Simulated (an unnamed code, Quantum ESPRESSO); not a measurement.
# 1T-HfS2, layer by layer, part 2 of 8

Aim: screening, gap and ionisation potential of 1T-HfS2 against the number of layers.

Quantum ESPRESSO 7.5; plane-wave DFT, vdW-DF-cx, GBRV ultrasoft pseudopotentials made under PBE; geometry by the unnamed code with PAW datasets.

So far: Starting point; Relaxation with the unnamed code, 1 layer.

### Step 3. Self-consistent run, 1 layer: no field

The zero-field run is the reference. tefield and dipfield are on already, so that all runs share k-points and boundary.

Level of this step: plane-wave DFT, vdW-DF-cx, GBRV ultrasoft pseudopotentials made under PBE (Quantum ESPRESSO 7.5). input_dft overrides the functional of the files.

n1.f0.in reads:

```
&control
  prefix = 'n1.f0'
  outdir = './out'
  pseudo_dir = './pseudo'
  calculation = 'scf'
  tprnfor = .true.
  tefield = .true.
  dipfield = .true.
/
&system
  ibrav = 0
  nat = 3
  ntyp = 2
  ecutwfc = 40
  ecutrho = 200
  input_dft = 'vdw-df-cx'
  occupations = 'smearing'
  smearing = 'fd'
  degauss = 0.004
  edir = 3
  emaxpos = 0.97
  eopreg = 0.04
  eamp = 0.0
  nbnd = 16
/
&electrons
  conv_thr = 1e-09
  mixing_beta = 0.4
  electron_maxstep = 120
  mixing_mode = 'plain'
/
ATOMIC_SPECIES
  S   32.0600  s_pbe_v1.4.uspp.F.UPF
  Hf  178.4900  hf_pbe_v1.uspp.F.UPF
CELL_PARAMETERS angstrom
  3.65162476862986 0.00000000000000 0.00000000000000
  -1.82581238431493 3.16239981472194 -0.00000000000000
  0.00000000000000 0.00000000000000 20.21215919070000
ATOMIC_POSITIONS crystal
  S   0.666666666667 0.333333333333 0.428426920017
  Hf  0.000000000000 0.000000000000 0.500000024928
  S   0.333333333333 0.666666666667 0.571573055055
K_POINTS automatic
  12 12 1 0 0 0
```

Launch:

```console
> OMP_NUM_THREADS=1 mpirun -n 4 pw.x -nk 4 -in n1.f0.in > n1.f0.out
```

The log of the run:

```text
Program PWSCF v.7.5 starts
[citation notice left out]

     Parallel version (MPI & OpenMP), running on       4 processor cores
     Number of MPI processes:                 4
     Threads/MPI process:                     1

     MPI processes distributed on     1 nodes
[...]
Current dimensions of program PWSCF are:
     Max number of different atomic species (ntypx) = 10
     Max number of k-points (npk) =  40000
     Max angular momentum in pseudopotentials (lmaxx) =  4
     Presently no symmetry can be used with electric field

     IMPORTANT: XC functional enforced from input :
     Exchange-correlation= VDW-DF-CX
                           (   1   4  27   0   1   0   0)
     Any further DFT definition will be discarded
     Please, verify this is what you really want

     K-points division:     npool     =       4
     Subspace diagonalization in iterative solution of the eigenvalue problem:
     a serial algorithm will be used

     G-vector sticks info
     --------------------
     sticks:   dense  smooth     PW     G-vecs:    dense   smooth      PW
     Sum         649     517    163                75303    53697    9993

     Using Slab Decomposition

     bravais-lattice index     =            0
     lattice parameter (alat)  =       6.9006  a.u.
     unit-cell volume          =    1575.1149 (a.u.)^3
     number of atoms/cell      =            3
     number of atomic types    =            2
     number of electrons       =        24.00
     number of Kohn-Sham states=           16
     kinetic-energy cutoff     =      40.0000  Ry
     charge density cutoff     =     200.0000  Ry
     scf convergence threshold =      1.0E-09
     mixing beta               =       0.4000
     number of iterations used =            8  plain     mixing
     Exchange-correlation= VDW-DF-CX
                           (   1   4  27   0   1   0   0)

     celldm(1)=   6.900571  celldm(2)=   0.000000  celldm(3)=   0.000000
     celldm(4)=   0.000000  celldm(5)=   0.000000  celldm(6)=   0.000000

     crystal axes: (cart. coord. in units of alat)
               a(1) = (   1.000000   0.000000   0.000000 )
               a(2) = (  -0.500000   0.866025  -0.000000 )
               a(3) = (   0.000000   0.000000   5.535114 )

     reciprocal axes: (cart. coord. in units 2 pi/alat)
               b(1) = (  1.000000  0.577350 -0.000000 )
               b(2) = (  0.000000  1.154701  0.000000 )
               b(3) = ( -0.000000  0.000000  0.180665 )

     PseudoPot. # 1 for S  read from file:
     ./pseudo/s_pbe_v1.4.uspp.F.UPF
     Pseudo is Ultrasoft + core correction, Zval =  6.0
     Generated by new atomic code, or converted to UPF format
     Using radial grid of  907 points,  6 beta functions with:
                l(1) =   0
                l(2) =   0
                l(3) =   1
                l(4) =   1
                l(5) =   2
                l(6) =   2
     Q(r) pseudized with  8 coefficients,  rinner =    1.300   1.300   1.300
                                                       1.300   1.300

     PseudoPot. # 2 for Hf read from file:
     ./pseudo/hf_pbe_v1.uspp.F.UPF
     Pseudo is Ultrasoft + core correction, Zval = 12.0
     Generated by new atomic code, or converted to UPF format
     Using radial grid of  921 points,  8 beta functions with:
                l(1) =   0
                l(2) =   0
                l(3) =   0
                l(4) =   1
                l(5) =   1
                l(6) =   2
                l(7) =   2
                l(8) =   3
     Q(r) pseudized with  6 coefficients,  rinner =    1.200   1.200   1.200
                                                       1.200   1.200   1.200
                                                       1.200

     atomic species   valence    mass     pseudopotential
     S                 6.00    32.06000     S ( 1.00)
     Hf               12.00   178.49000     Hf( 1.00)

     No symmetry found

   Cartesian axes

     site n.     atom                  positions (alat units)
         1        S      tau(   1) = (   0.5000000   0.2886751   2.3713918  )
         2        Hf     tau(   2) = (   0.0000000   0.0000000   2.7675571  )
         3        S      tau(   3) = (  -0.0000000   0.5773503   3.1637220  )

     number of k points=    74  Fermi-Dirac smearing, width (Ry)=  0.0040
                       cart. coord. in units 2pi/alat
        k(    1) = (   0.0000000   0.0000000   0.0000000), wk =   0.0138889
        k(    2) = (   0.0000000   0.0962250   0.0000000), wk =   0.0277778
        k(    3) = (   0.0000000   0.1924501   0.0000000), wk =   0.0277778
        k(    4) = (   0.0000000   0.2886751   0.0000000), wk =   0.0277778
        k(    5) = (   0.0000000   0.3849002   0.0000000), wk =   0.0277778
        k(    6) = (   0.0000000   0.4811252   0.0000000), wk =   0.0277778
        k(    7) = (   0.0000000  -0.5773503   0.0000000), wk =   0.0138889
        k(    8) = (   0.0833333   0.0481125   0.0000000), wk =   0.0277778
        k(    9) = (   0.0833333   0.1443376   0.0000000), wk =   0.0277778
        k(   10) = (   0.0833333   0.2405626   0.0000000), wk =   0.0277778
[...]
k(   74) = (  -0.5000000  -0.8660254   0.0000000), wk =   0.0138889

     Dense  grid:    75303 G-vectors     FFT dimensions: (  32,  32, 180)

     Smooth grid:    53697 G-vectors     FFT dimensions: (  27,  27, 160)

     Check: negative core charge=   -0.000014

     Initial potential from superposition of free atoms

     starting charge      21.9999, renormalised to      24.0000

     negative rho (up, down):  1.134E-01 0.000E+00

     %%%%%%%%%%%%%%%%%%%%%%%%%%%%%%%%%%%%%%%%%%%%%%%%%%%%%%%%%%%%%%%%%%%%%%%%
     %                                                                      %
     % You are using vdW-DF, which was implemented by the Thonhauser group. %
     % Please cite the following two papers that made this development      %
     % possible and the two reviews that describe the various versions:     %
     %                                                                      %
     %   T. Thonhauser et al., PRL 115, 136402 (2015).                      %
     %   T. Thonhauser et al., PRB 76, 125112 (2007).                       %
     %   K. Berland et al., Rep. Prog. Phys. 78, 066501 (2015).             %
     %   D.C. Langreth et al., J. Phys.: Condens. Matter 21, 084203 (2009). %
[...]
negative rho (up, down):  1.110E-01 0.000E+00

[...]
Dipole               -0.0001 Ry au,         -0.0002 Debye
[...]
total energy              =    -206.32867599 Ry
     estimated scf accuracy    <       0.19510065 Ry

     iteration #  3     ecut=    40.00 Ry     beta= 0.40
[...]
negative rho (up, down):  1.121E-01 0.000E+00

[...]
Dipole                0.0001 Ry au,          0.0004 Debye
[...]
total energy              =    -206.35593941 Ry
     estimated scf accuracy    <       0.02456407 Ry

     iteration #  4     ecut=    40.00 Ry     beta= 0.40
[...]
negative rho (up, down):  1.133E-01 0.000E+00

[...]
Dipole               -0.0006 Ry au,         -0.0014 Debye
[...]
total energy              =    -206.36078839 Ry
     estimated scf accuracy    <       0.00566405 Ry

     iteration #  5     ecut=    40.00 Ry     beta= 0.40
[...]
negative rho (up, down):  1.135E-01 0.000E+00

[...]
Dipole                0.0017 Ry au,          0.0044 Debye
[...]
total energy              =    -206.36147496 Ry
     estimated scf accuracy    <       0.00194853 Ry

     iteration #  6     ecut=    40.00 Ry     beta= 0.40
[...]
negative rho (up, down):  1.138E-01 0.000E+00

[...]
Dipole               -0.0039 Ry au,         -0.0099 Debye
[...]
total energy              =    -206.36193439 Ry
     estimated scf accuracy    <       0.00108210 Ry

     iteration #  7     ecut=    40.00 Ry     beta= 0.40
[...]
negative rho (up, down):  1.138E-01 0.000E+00

[...]
Dipole               -0.0000 Ry au,         -0.0001 Debye
[...]
total energy              =    -206.36210719 Ry
     estimated scf accuracy    <       0.00003977 Ry

     iteration #  8     ecut=    40.00 Ry     beta= 0.40
[...]
negative rho (up, down):  1.138E-01 0.000E+00

[...]
Dipole                0.0001 Ry au,          0.0002 Debye
[...]
total energy              =    -206.36212449 Ry
     estimated scf accuracy    <       0.00000614 Ry

     iteration #  9     ecut=    40.00 Ry     beta= 0.40
[...]
negative rho (up, down):  1.138E-01 0.000E+00

[...]
Dipole               -0.0000 Ry au,         -0.0000 Debye
[...]
total energy              =    -206.36212491 Ry
     estimated scf accuracy    <       0.00000125 Ry

     iteration # 10     ecut=    40.00 Ry     beta= 0.40
[...]
negative rho (up, down):  1.138E-01 0.000E+00

[...]
Dipole                0.0000 Ry au,          0.0000 Debye
[...]
total energy              =    -206.36212543 Ry
     estimated scf accuracy    <       0.00000018 Ry

     iteration # 11     ecut=    40.00 Ry     beta= 0.40
[...]
negative rho (up, down):  1.138E-01 0.000E+00

[...]
Dipole               -0.0000 Ry au,         -0.0000 Debye
[...]
total energy              =    -206.36212547 Ry
     estimated scf accuracy    <          7.5E-09 Ry

     iteration # 12     ecut=    40.00 Ry     beta= 0.40
[...]
negative rho (up, down):  1.138E-01 0.000E+00

[...]
Dipole                0.0000 Ry au,          0.0000 Debye
[...]
total energy              =    -206.36212554 Ry
     estimated scf accuracy    <          1.7E-09 Ry

     iteration # 13     ecut=    40.00 Ry     beta= 0.40
[...]
negative rho (up, down):  1.138E-01 0.000E+00

[...]
Dipole               -0.0000 Ry au,         -0.0000 Debye
[...]
End of self-consistent calculation

          k = 0.0000 0.0000 0.0000 (  6623 PWs)   bands (ev):

   -64.6273 -33.3497 -33.2468 -33.2468 -15.3537 -13.9838  -6.5833  -5.1908
    -5.1908  -3.4532  -2.6064  -2.6064  -0.5740  -0.5740   0.1524   1.2135

          k = 0.0000 0.0962 0.0000 (  6654 PWs)   bands (ev):

   -64.6269 -33.3475 -33.2591 -33.2496 -15.2759 -13.9897  -6.4969  -5.3589
    -5.1491  -3.2892  -3.1057  -2.8026  -0.5436  -0.3274   0.3022   1.3289

          k = 0.0000 0.1925 0.0000 (  6690 PWs)   bands (ev):

   -64.6258 -33.3413 -33.2922 -33.2572 -15.0571 -14.0050  -6.2669  -5.6569
    -5.0461  -4.0833  -3.1770  -3.0577  -0.6878   0.1799   0.6493   1.6521

          k = 0.0000 0.2887 0.0000 (  6704 PWs)   bands (ev):

   -64.6244 -33.3383 -33.3310 -33.2674 -14.7448 -14.0186  -6.1367  -5.7815
    -4.9453  -4.9381  -3.4857  -3.1009  -0.9398   0.6733   1.0045   2.1045

          k = 0.0000 0.3849 0.0000 (  6738 PWs)   bands (ev):

   -64.6229 -33.3813 -33.3236 -33.2776 -14.4385 -13.9939  -6.5435  -5.7473
    -5.0455  -4.9159  -3.6325  -3.4324  -1.1534   1.0537   1.2953   2.7626

          k = 0.0000 0.4811 0.0000 (  6756 PWs)   bands (ev):

   -64.6219 -33.4133 -33.3173 -33.2851 -14.2866 -13.8743  -7.0541  -5.6530
    -4.9474  -4.8320  -3.7632  -3.6538  -1.2786   1.3152   1.4568   3.4567

[...]
the Fermi energy is    -1.9917 ev

!    total energy              =    -206.36212557 Ry
     estimated scf accuracy    <          3.3E-10 Ry
     smearing contrib. (-TS)   =      -0.00000004 Ry
     internal energy E=F+TS    =    -206.36212553 Ry

     The total energy is F=E-TS. E is the sum of the following terms:
     one-electron contribution =    -743.65987627 Ry
     hartree contribution      =     371.12977080 Ry
     xc contribution           =     -91.45371046 Ry
     ewald contribution        =     257.62169040 Ry
     electric field correction =       0.00000000 Ry

     convergence has been achieved in  13 iterations

     negative rho (up, down):  1.138E-01 0.000E+00

     Forces acting on atoms (cartesian axes, Ry/au):

     atom    1 type  1   force =     0.00000004   -0.00000001    0.00943976
     atom    2 type  2   force =    -0.00000007   -0.00000004    0.00000001
     atom    3 type  1   force =     0.00000003    0.00000005   -0.00943977

     Total force =     0.013350     Total SCF correction =     0.000043

[...]
=------------------------------------------------------------------------------=
   JOB DONE.
=------------------------------------------------------------------------------=
[...]
[key lines of the parts left out:]
Dipole field         -0.0000 Ry au,
```

Read from the output:

| Property | Result |
| --- | --- |
| free energy | -2807.6998 eV |
| Fermi energy | -1.992 eV |
| dipole along the normal | 0 e·Å |
| valence top, on the run's zero | -2.606 eV |
| conduction bottom, on the run's zero | -1.321 eV |
| gap by band count | 1.286 eV |

The run needed 13 iterations to bring the estimated error under 1e-09 Ry; the largest force on any atom, held or free, is 0.24 eV/Å.

### Step 4. Potential by pp.x, 1 layer

plot_num = 11 writes the bare and Hartree potential. It leaves out exchange and correlation, which fade slowly, so it flattens close to the surface.

n1.f0.pot.in reads:

```
&inputpp
  prefix = 'n1.f0'
  outdir = './out'
  filplot = 'n1.f0.pot.dat'
  plot_num = 11
/
```

Launch:

```console
> OMP_NUM_THREADS=1 mpirun -n 4 pp.x -in n1.f0.pot.in > n1.f0.pot.out
```

The log of the run:

```text
[banner, memory and clock lines left out]
Program POST-PROC v.7.5 starts

          URL

     ./out/n1.f0.save/

     IMPORTANT: XC functional enforced from input :
     Exchange-correlation= VDW-DF-CX
                           (   1   4  27   0   1   0   0)
     Any further DFT definition will be discarded
     Please, verify this is what you really want

     Check: negative core charge=   -0.000014

     negative rho (up, down):  1.138E-01 0.000E+00

     %%%%%%%%%%%%%%%%%%%%%%%%%%%%%%%%%%%%%%%%%%%%%%%%%%%%%%%%%%%%%%%%%%%%%%%%
     %                                                                      %
     % You are using vdW-DF, which was implemented by the Thonhauser group. %
     % possible and the two reviews that describe the various versions:     %
     %                                                                      %
     %                                                                      %
     % If you are calculating stress with vdW-DF, please also cite:         %
     %                                                                      %
     %                                                                      %
     %%%%%%%%%%%%%%%%%%%%%%%%%%%%%%%%%%%%%%%%%%%%%%%%%%%%%%%%%%%%%%%%%%%%%%%%

     %%%%%%%%%%%%%%%%%%%%%%%%%%%%%%%%%%%%%%%%%%%%%%%%%%%%%%%%%%%%%%%%%%%%%%%%
     %                                                                      %
     %  vdW-DF NEWS:                                                        %
     %                                                                      %
     %  * vdW-DF3 is now available. DOI: 10.1021/acs.jctc.0c00471           %
     %    use with input_dft = 'vdW-DF3-opt1' or 'vdW-DF3-opt2'             %
     %                                                                      %
     %  * Unscreened and range-separated hybrid vdW-DF-cx functionals       %
     %    DOI: 10.1063/1.4986522 and 10.1088/1361-648X/ac2ad2               %
     %    use with input_dft = 'vdW-DF-cx0'    and 'vdW-DF-ahcx'            %
     %  * Unscreened and range-separated hybrid vdW-DF2-b86r functionals    %
     %    DOI: 10.1063/1.4986522 and DOI: 10.1103/PhysRevX.12.041003        %
     %    use with input_dft = 'vdW-DF2-br0' and 'vdW-DF2-ahbr'             %
     %                                                                      %
     %%%%%%%%%%%%%%%%%%%%%%%%%%%%%%%%%%%%%%%%%%%%%%%%%%%%%%%%%%%%%%%%%%%%%%%%

     Adding external electric field

     Computed dipole along edir(3) :
        Dipole               -0.0000 Ry au,         -0.0000 Debye
        Dipole field         -0.0000 Ry au,

        Potential amp.        0.0000 Ry
        Total length         36.6676 bohr

     Calling punch_plot, plot_num =  11

     Adding external electric field

     Computed dipole along edir(3) :
        Dipole               -0.0000 Ry au,         -0.0000 Debye
        Dipole field         -0.0000 Ry au,

        Potential amp.        0.0000 Ry
        Total length         36.6676 bohr

     Writing data to file  n1.f0.pot.dat
     Message from routine chdens:
     namelist plot not found or invalid, exiting

Note: The following floating-point exceptions are signalling: IEEE_UNDERFLOW_FLAG IEEE_DENORMAL
Note: The following floating-point exceptions are signalling: IEEE_UNDERFLOW_FLAG IEEE_DENORMAL
Note: The following floating-point exceptions are signalling: IEEE_UNDERFLOW_FLAG IEEE_DENORMAL
Note: The following floating-point exceptions are signalling: IEEE_UNDERFLOW_FLAG IEEE_DENORMAL
```

Read from the output:

* slope of the potential above: 6.31e-5 eV/Å
* upper vacuum line continued to the top atoms, over the valence top: 6.525 eV
* slope of the potential below: -4.72e-5 eV/Å
* lower vacuum line continued to the bottom atoms, over the valence top: 6.525 eV
* vacuum level at the upper face over the valence top of the mesh: 6.525 eV
* vacuum level at the lower face over the valence top of the mesh: 6.525 eV

Electrostatic potential energy of an electron, with the sawtooth; zero at the highest filled level of the SCF mesh. The potential energy, planar mean by z:

```csv
z (Å),"potential energy, planar mean (eV)"
0.0,6.53
0.5,6.52
1.0,6.52
1.5,6.52
2.0,6.52
2.5,6.52
3.0,6.52
3.5,6.52
4.0,6.52
4.5,6.52
5.0,6.52
5.5,6.52
6.0,6.51
6.5,6.47
7.0,6.29
7.5,5.45
8.0,1.52
8.5,-7.54
9.0,-7.56
9.5,-4.98
10.0,-4.69
10.5,-5.08
11.0,-5.69
11.5,-8.98
12.0,-2.44
12.5,4.44
13.0,6.08
13.5,6.42
14.0,6.50
14.5,6.52
15.0,6.52
15.5,6.52
16.0,6.52
16.5,6.52
17.0,6.52
17.5,6.52
18.0,6.52
18.5,6.53
19.0,6.53
19.5,6.53
20.0,6.53
```

(Part 2 of 8 ends here.)

[Logs are printed without paths, hosts, clocks, repeated set-up lines and the standing remarks that a program may print on its own settings, such as how far it seeks lower states.]

[Hosts, paths, dates, database ids (printed as entryN), source tags and the programs' standing remarks are cut or masked in the printed files.]

[Maps of the electrostatic potential energy from the unnamed code leave out the sawtooth potential of an applied field or a dipole correction, so their vacuum need not be flat; planar profiles and work functions include it.]
